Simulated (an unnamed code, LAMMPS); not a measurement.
## A frame of liquid 52SiO2-48Li2O (mol %) from 2790 K, run at 400 K (69 atoms): a short ab initio trajectory

How do the atoms of a frame of liquid 52SiO2-48Li2O (mol %) from 2790 K, run at 400 K (69 atoms) move, and what local order do they keep?

Main program and level: unnamed code; Kohn-Sham DFT, PBE, PAW (set soft_2), plane waves.

Most raw output is cut from this account.

## 1. The structure

The cell holds 69 atoms: 12 Si, 22 Li and 35 O. Its edges and angles: a = 9.078 Å, b = 9.078 Å, c = 9.078 Å, α = 90.0°, β = 90.0°, γ = 90.0°. 69 atoms (12 Si, 22 Li, 35 O) placed at random at 2.33 g/cm³, melted at 4000 K for 10 ps at fixed volume with the Morse and Coulomb pair potential with partial charges (Pedone, Malavasi, Menziani, Cormack and Segre, J. Phys. Chem. B 110, 11780 (2006)). Snapshot at the end of a hold of 10 ps at 2790 K and fixed volume.

What the set-up can't give: The network of bonds at the start is that of the classical potential that made the cell. The cell was made at 2790 K but the dynamics is set to 400 K: the trajectory isn't one at 2790 K. Only the Γ point is sampled, in a cell whose shortest periodic width is 9 Å.

## 2. Making the structure

A classical potential supplies the starting structure, since it reaches far longer times than DFT.

This step: classical MD, Morse and Coulomb pair potential with partial charges (Pedone, Malavasi, Menziani, Cormack and Segre, J. Phys. Chem. B 110, 11780 (2006)) (LAMMPS 22 Jul 2025 - Update 4).

in.lmp

```
# melt-quench of Si12Li22O35
units metal
atom_style charge
boundary p p p
region box block 0 9.0778 0 9.0778 0 9.0778
create_box 3 box
mass 1 28.0850   # Si
mass 2 6.9400   # Li
mass 3 15.9990   # O
create_atoms 1 random 12 207309 NULL overlap 1.5 maxtry 2000
create_atoms 2 random 22 207316 NULL overlap 1.5 maxtry 2000
create_atoms 3 random 35 207323 NULL overlap 1.5 maxtry 2000
pair_style hybrid/overlay pedone 5.5 coul/long 8.0
pair_coeff * * coul/long
pair_coeff 1 3 pedone 0.340554 2.006700 2.100000 1   # Si-O
pair_coeff 2 3 pedone 0.001114 3.429506 2.681360 1   # Li-O
pair_coeff 3 3 pedone 0.042395 1.379316 3.618701 22   # O-O
set type 1 charge 2.4
set type 2 charge 0.6
set type 3 charge -1.2
kspace_style pppm 1.0e-4
neigh_modify delay 0 every 1 check yes
thermo_style custom step time temp pe press density
thermo_modify norm yes
timestep 0.002
thermo 100
min_style cg
minimize 1e-4 1e-4 200 2000
reset_timestep 0
velocity all create 4000 207310 mom yes dist gaussian
fix lim all nve/limit 0.05
fix lan all langevin 4000 4000 0.2 207311 zero yes
thermo 500
run 1000 post no
# [... 10 lines left out ...]
compute msd all msd com yes
thermo 1250
fix md all nvt temp 2790 2790 0.2
run 5000 post no
print "== T2790: mean square displacement over the hold $(c_msd[4]:%.2f) A^2"
unfix md
uncompute msd
write_dump all custom T2790.dump id type xs ys zs modify sort id
```

Started as:

```console
lmp -in in.lmp -log none -nocite
```

## 3. Dynamics started at 400 K

A Nosé–Hoover thermostat steers the temperature while disturbing the dynamics little. The time step is 1.0 fs.

input.yaml

```yaml
crystal:
  lattice:
    - [9.0778, 0.0, 0.0]
    - [0.0, 9.0778, 0.0]
    - [0.0, 0.0, 9.0778]
  atoms:
    - { symbol: Si, position: [0.92951, 0.03183, 0.43658] }
    - { symbol: Si, position: [0.19393, 0.2382, 0.98455] }
    - { symbol: Si, position: [0.66044, 0.2477, 0.23198] }
    - { symbol: Si, position: [0.86687, 0.14372, 0.80464] }
    - { symbol: Si, position: [0.7541, 0.61144, 0.78974] }
    - { symbol: Si, position: [0.49358, 0.12004, 0.89266] }
    - { symbol: Si, position: [0.18076, 0.17714, 0.32399] }
    - { symbol: Si, position: [0.38523, 0.77048, 0.02909] }
[... 57 atom lines left out ...]
    - { symbol: O, position: [0.26972, 0.02505, 0.35325] }
    - { symbol: O, position: [0.72071, 0.58739, 0.61879] }
    - { symbol: O, position: [0.49091, 0.86949, 0.50358] }
    - { symbol: O, position: [0.69628, 0.12295, 0.11618] }
kpoints:
  mp_grid: { grid: [1, 1, 1] }
hamiltonian:
  xc: pbe
scf:
  occupations: { method: fixed }
output:
  forces: true
  stress: true
md:
  timestep: 1.0
  n_steps: 200
  ensemble: nvt_nose_hoover
  temperature: 400
  initial_velocities: maxwell_boltzmann
  seed: 9842
```

Started as:

```console
dft run input.yaml --threads 4 --pin off --max-ram 8192MiB --backend cpu --events-out ev --progress --plain --runs-dir out
```

Run time: 7.1 min. Hardware: 4 threads of Arm Neoverse V2, shared host; peak memory 0.84 GiB.

The program notes that the SCF threshold is loose for the stress and it switched symmetry off.

Rows from the run:

```tsv
time (fs)	T (K)	potential (meV/atom)	conserved (meV/atom)
0.0	400	0.0	0.00
13.0	2025	-215.5	-1.00
27.0	2074	-255.4	-1.02
40.0	1735	-248.4	-0.87
53.0	1982	-315.6	-1.18
67.0	1910	-348.7	-1.22
80.0	1659	-357.9	-1.21
93.0	1250	-338.6	-1.18
107.0	1429	-393.9	-1.32
120.0	1322	-412.9	-1.40
133.0	1296	-437.5	-1.50
147.0	911	-413.9	-1.43
160.0	1088	-457.4	-1.54
173.0	1049	-473.6	-1.57
187.0	801	-461.9	-1.52
200.0	763	-472.5	-1.55
```

Mean square displacement from the first frame to the last: Si 0.50 Å², Li 1.4 Å², O 0.79 Å².

Mean square displacement against time lag:

```tsv
time lag (fs)	Li (Å²)	O (Å²)	Si (Å²)
1.0	4.3e-4	2.2e-4	1.6e-4
5.0	0.0106	0.00551	0.00382
9.0	0.0336	0.0170	0.0117
13.0	0.0673	0.0328	0.0225
21.0	0.154	0.0691	0.0465
25.0	0.201	0.0874	0.0578
29.0	0.246	0.106	0.0687
34.0	0.299	0.130	0.0823
38.0	0.337	0.151	0.0938
42.0	0.371	0.173	0.106
46.0	0.402	0.195	0.119
54.0	0.461	0.239	0.145
58.0	0.489	0.260	0.157
62.0	0.519	0.280	0.170
67.0	0.556	0.305	0.185
71.0	0.587	0.325	0.198
75.0	0.616	0.346	0.211
79.0	0.644	0.366	0.223
87.0	0.695	0.406	0.246
91.0	0.719	0.425	0.254
95.0	0.741	0.444	0.261
100.0	0.769	0.467	0.269
```

Over the second half of 200 fs the temperature averages 1099 K, falling from about 1399 to 839 K (means over the first and last quarter of that half). The conserved energy stays within 1.6 meV/atom, peak to peak. From first frame to last Li has the largest mean square displacement, 1.4 Å² at the end; the farthest move is 2.53 Å. The mean temperature of 1099 K lies well off the 400 K of the input, so the thermostat hasn't yet brought the run to equilibrium. The count of bonds goes from 125 in the first frame to 134 in the last, by one set of cutoffs: 22 pairs passed out of them and 31 came within. The run spans 0.20 ps, too short for its means to be equilibrium values.

## 4. Distances and neighbours late in the run

The g(r) is a mean over the second half; what follows it is taken at the last frame.

Density 2.33 g/cm³, 10.84 Å³ an atom.

Mean of 14 frames. g(r), total and by pair (bins of 0.2 Å):

```tsv
r (Å)	total	O-O	O-Li	O-Si	Li-Li	Li-Si	Si-Si
1.40	0.03	0.00	0.01	0.14	0.00	0.00	0.00
1.60	1.75	0.00	0.56	8.89	0.00	0.00	0.00
1.80	1.47	0.00	2.81	3.16	0.03	0.00	0.00
2.00	0.79	0.00	2.29	0.19	0.13	0.00	0.00
2.20	0.61	0.01	1.47	0.03	1.19	0.06	0.00
2.40	0.66	0.66	0.84	0.05	1.50	0.46	0.00
2.60	1.09	2.33	0.45	0.01	1.57	1.65	0.08
2.80	1.28	2.48	0.59	0.09	1.62	2.03	1.41
3.00	1.15	1.41	0.75	0.44	1.44	2.17	2.70
3.20	1.04	1.09	0.76	0.63	1.15	1.94	2.20
3.40	0.93	0.93	0.88	0.98	0.93	1.12	0.37
3.60	0.88	0.73	0.90	1.09	1.12	0.81	0.13
3.80	0.85	0.58	1.04	1.16	0.87	0.59	0.29
4.00	1.01	0.64	1.31	1.54	0.68	0.55	0.57
4.20	1.06	0.82	1.34	1.54	0.65	0.64	0.52
4.40	1.12	0.93	1.31	1.46	0.81	0.74	1.14
```

Bonds by pair of elements; cutoffs follow the first minimum of g(r), held within bounds set by covalent radii, and pairs that aren't listed don't count as bonded:

```tsv
pair A-B	cutoff (Å)	bonds	mean length (Å)	spread (Å)	shortest (Å)	B about A	A about B
O-Li	2.58	86	2.06	0.251	1.61	2.46	3.91
O-Si	2.16	48	1.66	0.071	1.51	1.37	4
```

How many atoms have how many bonded neighbours:

```tsv
element	mean	2	3	4	5	7
Li	3.91	1	3	15	3	0
O	3.83	3	9	16	6	1
Si	4	0	0	12	0	0
```

Bond angles (no mean is given where the spread exceeds 20°):

```tsv
angle	count	mean (°)	spread (°)
O-Li-O	130	-	-
Li-O-Li	100	-	-
Li-O-Si	93	-	-
O-Si-O	72	109	9.5
Si-O-Si	14	130	14.9
```

Oxygen atoms by the number of network formers (Si, P, Ge, B, Al, As, Ga) bound to them:

```tsv
network formers bound to O	O atoms	per cent
0	1	2.9
1	20	57.1
2	14	40
```

Network units: each former by its oxygen neighbours and how many of them bridge to another former:

```tsv
former	O neighbours	bridging O	atoms
Si	4	1	1
Si	4	2	6
Si	4	3	5
```

Bond length by coordination (bonds to H left out):

```tsv
element	coordination	atoms	mean bond length (Å)
Li	2	1	1.90
Li	3	3	2.00
Li	4	15	2.04
Li	5	3	2.20
O	2	3	1.63
O	3	9	1.86
O	4	16	1.92
O	5	6	2.02
O	7	1	1.99
```

First main peaks of g(r), for some of the pairs, lie near 2.7 Å (O-O), 1.9 Å (O-Li), 1.6 Å (O-Si), 3.1 Å (Li-Si) and 3.1 Å (Si-Si). With the cutoffs above, 68 % of Li atoms have 4, 46 % of O atoms have 4 and all Si atoms have 4 bonded neighbours. 40 % of the oxygens bridge two formers (Si) and 57 % are non-bridging; 3 % join none. The commonest Si unit has 4 oxygens, 2 of them shared with other formers (6 of 12 atoms).

## 5. Single point at the last frame

The last frame is solved once more, with the analyses that the dynamics left out.

input.yaml

```yaml
crystal:
  lattice:
    - [9.0778, 0.0, 0.0]
    - [0.0, 9.0778, 0.0]
    - [0.0, 0.0, 9.0778]
  atoms:
    - { symbol: Si, position: [0.0334, 0.96182, 0.46842] }
    - { symbol: Si, position: [0.21778, 0.22222, 0.97035] }
    - { symbol: Si, position: [0.66347, 0.27441, 0.27608] }
    - { symbol: Si, position: [0.8086, 0.26588, 0.85631] }
    - { symbol: Si, position: [0.75599, 0.54474, 0.71972] }
    - { symbol: Si, position: [0.49038, 0.11154, 0.87244] }
    - { symbol: Si, position: [0.17946, 0.1947, 0.32574] }
    - { symbol: Si, position: [0.43224, 0.79191, 0.99599] }
[... 57 atom lines left out ...]
    - { symbol: O, position: [0.32083, 0.11625, 0.36708] }
    - { symbol: O, position: [0.75863, 0.4593, 0.55915] }
    - { symbol: O, position: [0.52319, 0.84595, 0.50252] }
    - { symbol: O, position: [0.66405, 0.10358, 0.17317] }
kpoints:
  mp_grid: { grid: [1, 1, 1] }
hamiltonian:
  xc: pbe
scf:
  occupations: { method: fixed }
output:
  forces: true
  stress: true
  populations: true
  dos:
    method: { smearing: { sigma: 0.1 } }
    de: 0.1
    projected: { site_lists: { Li: [Li], O: [O], Si: [Si] } }
  eigenvalues: true
  write_density: true
  write_potential: true
  volumetric_format: npy
  elf: true
```

Wall time 5.7 s (4 threads); peak memory 0.84 GiB.

The run gave:

* free energy: -32061.6563 eV
* free energy per atom: -464.6617 eV/atom
* SCF cycles: 9
* pressure: 3.051 GPa
* r.m.s. force component: 1.279 eV/Å
* longest force: 5.96 eV/Å
* Fermi energy: 3.335 eV
* gap (highest filled to lowest empty level): 3.717 eV
* spilling of the projection: 0.0124

Neighbours are counted within 2.58 Å (O-Li), 2.16 Å (O-Si), the cutoffs taken from the dynamics.

Length of the force by element and coordination:

```tsv
element	coordination	atoms	mean length of the force (eV/Å)	spread	least	most
Li	all	22	0.874	0.398	0.389	1.93
Li	2	1	1.20	0	1.20	1.20
Li	3	3	0.555	0.128	0.389	0.701
Li	4	15	0.980	0.411	0.459	1.93
Li	5	3	0.551	0.0814	0.439	0.631
O	all	35	2.06	1.00	0.615	4.22
O	2	3	1.49	0.294	1.10	1.82
O	3	9	2.17	1.01	0.980	3.79
O	4	16	2.16	0.912	0.868	4.09
O	5	6	2.08	1.28	0.615	4.22
O	7	1	0.876	0	0.876	0.876
Si	all	12	3.01	1.47	0.840	5.96
```

Löwdin charges by element and coordination (they lack the spilled electrons, 0.058 e an atom on average):

```tsv
element	coordination	atoms	mean charge (e)	spread	least	most
Li	all	22	0.784	0.0162	0.756	0.816
Li	2	1	0.802	0	0.802	0.802
Li	3	3	0.785	0.0154	0.774	0.807
Li	4	15	0.783	0.017	0.756	0.816
Li	5	3	0.783	0.0109	0.773	0.798
O	all	35	-0.922	0.118	-1.31	-0.746
O	2	3	-0.769	0.0214	-0.798	-0.746
O	3	9	-0.820	0.0718	-1.01	-0.763
O	4	16	-0.959	0.0672	-1.06	-0.812
O	5	6	-0.987	0.018	-1.02	-0.963
O	7	1	-1.31	0	-1.31	-1.31
Si	all	12	1.58	0.0465	1.47	1.65
```

Density of states as counts of states in windows of 1 eV (from the Fermi level), total and the larger projections:

```tsv
from (eV)	to (eV)	total	O p	Si p
-10	-9	1.5	1.0	0.1
-9	-8	4.9	3.3	0.4
-8	-7	9.4	6.4	1.0
-7	-6	4.7	3.4	0.6
-6	-5	15.4	11.3	2.3
-5	-4	25.7	20.1	2.9
-4	-3	31.5	26.8	2.1
-3	-2	35.8	32.4	1.0
-2	-1	42.3	39.7	0.8
-1	0	37.6	36.0	0.4
0	1	0.9	0.8	0.0
1	3	0.0	0.0	0.0
3	4	2.0	0.1	0.1
4	5	0.0	0.0	0.0
```

With fixed occupations the program's Fermi level is the highest filled level; weight inside the gap is the broadening of levels at its edges.

Between -26 and -10 eV lie 70 more states.

The stored curve holds about 280 of the 324 electrons; the rest, give or take the few that broadening carries across the Fermi level, lie in deeper levels below its range.

The levels nearest the highest filled one (over half full), pooled over k-points and spins:

```tsv
level less the highest filled one (eV)	occupation
-0.345	2
-0.303	2
-0.281	2
-0.238	2
-0.100	2
0	2
3.72	0
5.18	0
5.34	0
5.77	0
5.88	0
6.00	0
```

Valence density in the bc plane at fractional x = 0.166, with atoms of Si and Li and O within 0.2 Å of it. It is the smooth field of the valence electrons, not physical close to the nuclei.

Ten steps, logarithmic in the rise over the least value, from '0' (0.0 e/Å³) to '9' (6.3 e/Å³), each cell a mean:
```
6775434678754531111110024
8997534699963100000000125
8996434689853100000000125
6775322456642000000000014
3442111233321000000000012
1111000011100000000000011
1000000000001122100001221
2100000000012354310023453
3100000000023688631136886
4200000000125899741147998
4210000001135799741147997
3211111122334666421125675
2222222345543443210012343
2233333578753322100012222
1234334689863211000123332
1233224689752111001234542
1123223556531111012345542
1123454333211111012334432
0125776421100000011222321
0136898531000000111111221
1136998631000001122222675
1125787421102431233323897
2223455332227973234322675
3444333455437983233211122
```
Columns run along b (9.1 Å), rows up along c (9.1 Å). Atoms in or near the plane, at fractional coordinates: Si at (0.19, 0.33), Li at (0.53, 0.03), Li at (0.92, 0.09), O at (0.06, 0.90), O at (0.91, 0.58), O at (0.59, 0.58), O at (0.21, 0.15), O at (0.37, 0.92).

Electrostatic potential energy in the bc plane at fractional x = 0.166, with atoms of Si and Li and O within 0.2 Å of it. With pseudopotentials it is smooth inside the atoms' cores, unlike the true potential.

Ten even steps from '0' (-40 eV) to '9' (10 eV), each cell a mean:
```
7456200442487568999999999
2015412410179889999999999
2016766720289999999999998
7468988986799999999999999
9999999999999999999999999
9999999999999999999999999
9999999999999999999999999
9999999999999999999999999
9999999999999734799998437
9999999999999300599995003
9999999999988401699996104
9999999999877766999999668
8999889998876789999999988
8988667842477789999999988
9885113510278889999999999
9872000521489999988898899
9872001677899999987788899
9985224799999999987788999
9998535899999999988888999
9997102899999999999888878
8997101799998889999997546
8998525899987678999997324
8998756789984247999998546
9997411588884237999999888
```
Columns run along b (9.1 Å; values clipped at the 3rd and 97th percentile), rows up along c (9.1 Å). Atoms in or near the plane, at fractional coordinates: Si at (0.19, 0.33), Li at (0.53, 0.03), Li at (0.92, 0.09), O at (0.06, 0.90), O at (0.91, 0.58), O at (0.59, 0.58), O at (0.21, 0.15), O at (0.37, 0.92).

Mean Löwdin charges: Li +0.78, O -0.92, Si +1.58 e (they miss 1.2 % of the electrons, so they add up to more than the cell's charge).

The surroundings of Li33, which has 3 bonded neighbours where the commonest count for Li is 4, nearest first, numbered as they follow in the input and with coordinates relative to it.

```tsv
atom	x	y	z	distance (Å)	bonds	Löwdin charge (e)	Fx	Fy	Fz (eV/Å)
Li33	0.00	0.00	0.00	0.00	3	0.78	0.31	-0.30	-0.38
O65	-1.55	0.84	-0.31	1.79	5	-0.97	-2.22	-0.32	-0.66
O67	1.50	1.08	-0.18	1.86	5	-0.99	0.33	0.15	0.49
O44	0.25	-1.43	-1.34	1.98	5	-1.02	1.21	3.96	0.83
Li16	-1.93	-1.34	-0.35	2.38	4	0.79	0.54	0.24	0.50
Li19	2.36	-0.84	-0.71	2.60	5	0.78	0.40	0.06	0.16
Si5	1.48	1.86	1.28	2.70	4	1.53	-1.78	3.14	-1.92
O59	0.39	-1.19	2.41	2.72	2	-0.80	0.73	0.19	-0.81
Li31	-0.75	2.66	-0.31	2.78	4	0.77	0.33	-0.25	-0.78
Si3	0.64	-0.60	-2.75	2.88	4	1.57	2.41	-5.44	-0.29
O56	-0.09	2.65	1.34	2.97	4	-1.06	3.64	-1.85	0.24
Li13	-1.34	1.73	2.05	3.00	4	0.82	-0.97	0.03	0.68
Li34	1.51	1.69	-2.10	3.09	4	0.77	0.46	0.00	-0.03
```

The column of bonds counts only the pairs O-Li within 2.58 Å, O-Si within 2.16 Å; other neighbours, such as metal atoms beside each other in a compound, aren't counted, and periodic images can show an atom twice.

## 6. Other settings

Changed here: crystal.symmetry.detect = false, magnetization.spin_polarized = true, scf.initial_density.chi_scale = 0.1 and starting moments = "other".

input.yaml

```yaml
crystal:
  lattice:
    - [9.0778, 0.0, 0.0]
    - [0.0, 9.0778, 0.0]
    - [0.0, 0.0, 9.0778]
  atoms:
    - { symbol: Si, position: [0.0334, 0.96182, 0.46842], spin: 2.0 }
    - { symbol: Si, position: [0.21778, 0.22222, 0.97035], spin: 2.0 }
    - { symbol: Si, position: [0.66347, 0.27441, 0.27608], spin: 3.0 }
    - { symbol: Si, position: [0.8086, 0.26588, 0.85631], spin: 2.0 }
    - { symbol: Si, position: [0.75599, 0.54474, 0.71972], spin: 1.0 }
    - { symbol: Si, position: [0.49038, 0.11154, 0.87244], spin: 1.0 }
    - { symbol: Si, position: [0.17946, 0.1947, 0.32574], spin: 1.0 }
    - { symbol: Si, position: [0.43224, 0.79191, 0.99599], spin: 1.0 }
[... 57 atom lines left out ...]
    - { symbol: O, position: [0.32083, 0.11625, 0.36708], spin: 2.0 }
    - { symbol: O, position: [0.75863, 0.4593, 0.55915], spin: 1.0 }
    - { symbol: O, position: [0.52319, 0.84595, 0.50252], spin: 3.0 }
    - { symbol: O, position: [0.66405, 0.10358, 0.17317], spin: 2.0 }
  symmetry: { detect: false }
kpoints:
  mp_grid: { grid: [1, 1, 1] }
hamiltonian:
  xc: pbe
scf:
  occupations: { method: fixed }
  initial_density: { chi_scale: 0.1 }
output:
  forces: true
  stress: true
  populations: true
  dos:
    method: { smearing: { sigma: 0.15 } }
    de: 0.1
    projected: { site_lists: { Li: [Li], O: [O], Si: [Si] } }
  eigenvalues: true
magnetization:
  spin_polarized: true
```

Wall time 0.04 s (4 threads); peak memory 0.073 GiB.

The input was rejected at the start.

The program's message: “Error: inconsistent input (scf.occupations.method, magnetization): a σ = 0 step fill (method: fixed, or a smearing width below the step floor) with no hard lock on the total moment puts the same N_el/ …”

Runs without a result: crystal.symmetry.detect = false, magnetization.spin_polarized = true, scf.initial_density.chi_scale = 0.1 and starting moments = "other" (refused).

## 7. Outcome

```json
{
 "mean temperature, second half": "1099 K",
 "temperature swing, second half": "221.1 K",
 "mean pressure, second half": "5.365 GPa",
 "slope of the conserved energy against time, by least squares": "-3.667 meV/atom/ps",
 "free energy per atom": "-464.6617 eV/atom",
 "pressure": "3.051 GPa",
 "r.m.s. force component": "1.279 eV/Å",
 "gap (highest filled to lowest empty level)": "3.717 eV",
 "wall time of the 2 DFT runs": "7.2 min"
}
```

In words: Over the second half of 200 fs the temperature averages 1099 K, falling from about 1399 to 839 K (means over the first and last quarter of that half). The conserved energy stays within 1.6 meV/atom, peak to peak. The mean temperature of 1099 K lies well off the 400 K of the input, so the thermostat hasn't yet brought the run to equilibrium. The count of bonds goes from 125 in the first frame to 134 in the last, by one set of cutoffs: 22 pairs passed out of them and 31 came within. The run spans 0.20 ps, too short for its means to be equilibrium values. With the cutoffs above, 68 % of Li atoms have 4, 46 % of O atoms have 4 and all Si atoms have 4 bonded neighbours. 40 % of the oxygens bridge two formers (Si) and 57 % are non-bridging; 3 % join none.

Between filled and empty levels lie 3.72 eV (at Γ alone); a semilocal functional tends to put such gaps too low. In a disordered cell it changes from sample to sample and from frame to frame.

**Limits.** The network of bonds at the start is that of the classical potential that made the cell; in DFT 22 of its 125 bonded pairs passed out of the cutoffs and 31 came within them. The stress is far from hydrostatic: its diagonal is 5.9, 4.6, -1.3 GPa, compression counted positive. The pressure of 3.1 GPa is that of one thermal frame at a volume set beforehand, without the kinetic term.

[Logs are printed without paths, hosts, clocks, repeated set-up lines and the standing remarks that a program may print on its own settings, such as how far it seeks lower states.]

[Hosts, paths, dates, database ids (printed as entryN), source tags and the programs' standing remarks are cut or masked in the printed files.]
